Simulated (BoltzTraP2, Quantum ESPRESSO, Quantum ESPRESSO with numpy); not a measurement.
## AlP: |S| of electrons against n = N_ionised, fitted and tested on a withheld row

The database entry behind the starting cell differs from later determinations by our own check (0.1 to 0.3 % short, probably kX units), so it need not match the best structure at ambient conditions.

System: AlP, 1 Al and 1 P in the cell, space group F-43m. Cell as run: a = 3.854, b = 3.854, c = 3.854 Å, angles 60.0, 60.0, 60.0°, 2 atoms. From the study “AlP: polar coupling, polarons and model mobilities”.

Method: DFT LDA, scalar-relativistic, plane waves, GBRV ultrasoft pseudopotentials (Quantum ESPRESSO 7.5). Settings shared by all rows: cutoff 40 Ry, fixed occupations. The relaxation-time mobilities include in-scattering, computed again from the inputs after a first pass without it. The continuum model cannot tell whether a carrier traps itself on a few atoms, as holes do in many halides and oxides. Two models stand side by side: the polaron model dresses the carrier and counts polar modes alone, while the relaxation-time model keeps the bare mass and adds acoustic and impurity scattering, so their mobilities need not agree. Hellwarth's formula also reads low where kT is well under the phonon energy, by about 3kT/2ħω. These are closed-form models on parabolic, isotropic bands, good for trends.

Parabolic valleys; elastic rates added, polar scattering with in-scattering (Rode's ladder).

Computed values, one withheld:

```csv
n = N_ionised (cm⁻³),|S| of electrons (μV/K)
1.000e15,?
1.000e16,805
1.000e17,618
1.000e18,443
1.000e19,261
1.000e20,103
```

**Question.** What |S| of electrons should the row at n = N_ionised = 1.000e15 cm⁻³ hold? Fit a suitable law to the other rows.

**Law.** For a non-degenerate semiconductor the Seebeck coefficient moves by (k/e) ln 10 = 198 μV/K for each decade of carriers, a straight line in log10 n. Only rows with |S| over 200 μV/K (a picked bound, near the onset of degeneracy) and past any maximum of |S| are used. In symbols, S = c0 + c1 log10 n, with |S| of electrons in μV/K.

**Fit.** Least squares on 4 rows: the means are 17.5 for log10 n and 531.75 for the value; the sums about the means are Sxx = 5 and Sxy = -903.5. So c1 = Sxy/Sxx = -180.7 and c0 = 531.75 − c1 × 17.5 = 3694.

```csv
n = N_ionised (cm⁻³),log10 n,computed,fit,computed − fit
1.000e16,16,805,802.8,2.2
1.000e17,17,618,622.1,-4.1
1.000e18,18,443,441.4,1.6
1.000e19,19,261,260.7,0.3
```

The slope is -181 μV/K a decade, 91 % of the non-degenerate 198.

**Prediction.** At n = N_ionised = 1.000e15 cm⁻³, log10 n = 15, so the law predicts 983.5 μV/K. The computed value is 1000 μV/K, 16.5 above the prediction (1.7 % of it). The row lies beyond the fitted rows, so this is an extrapolation. The miss is 6.7 times the rms residual of the fit, 2.5.

So the prediction fails: the law follows the fitted rows but not this one.

Wall times in the study that this comes from, which may hold more runs than are used here (LDA, AlP, 2 atoms), on shared hosts:

| program | run | k-mesh | cutoff | dense mesh | hardware | runs | wall time |
| --- | --- | --- | --- | --- | --- | --- | --- |
| Quantum ESPRESSO's pw.x | SCF | 6×6×6 | 40 Ry | – | 4 MPI ranks of Arm Neoverse V2 | 5 | 1.4 to 2.3 s each |
| Quantum ESPRESSO's pw.x | SCF | 8×8×8 | 40 Ry | – | 4 MPI ranks of Arm Neoverse V2 | 1 | 2.3 s |
| Quantum ESPRESSO's pw.x | states at fixed density | 20×20×20 | 40 Ry | 20×20×20 | 4 MPI ranks of Arm Neoverse V2 | 1 | 22 s |
| Quantum ESPRESSO's pw.x | bands at fixed density | – | 40 Ry | – | 4 MPI ranks of Arm Neoverse V2 | 8 | 1.1 to 7.8 s each |
| BoltzTraP2 | BoltzTraP2 interpolation and integration | – | – | 20×20×20 | 4 threads of Arm Neoverse V2 | 1 | 5.1 s |
| Quantum ESPRESSO's pw.x | relaxation of atoms | 6×6×6 | 40 Ry | – | 4 MPI ranks of Arm Neoverse V2 | 2 | 5.1 to 5.5 s each |
| Quantum ESPRESSO's ph.x | phonons by linear response | 8×8×8 | 40 Ry | – | 4 MPI ranks of Arm Neoverse V2 | 1 | 18 s |
| Quantum ESPRESSO's dynmat.x | zone-centre modes, IR and Raman | 8×8×8 | 40 Ry | – | 1 thread of Arm Neoverse V2 | 2 | 0.47 s each |

Each time is that of one step. Some steps read the files of earlier runs, which need not all be listed here.

[Launcher and loader lines and one remark on files are left out of these logs.]

[Logs are printed without paths, hosts, clocks, repeated set-up lines and the standing remarks that a program may print on its own settings, such as how far it seeks lower states.]

[Hosts, paths, dates, database ids (printed as entryN), source tags and the programs' standing remarks are cut or masked in the printed files.]
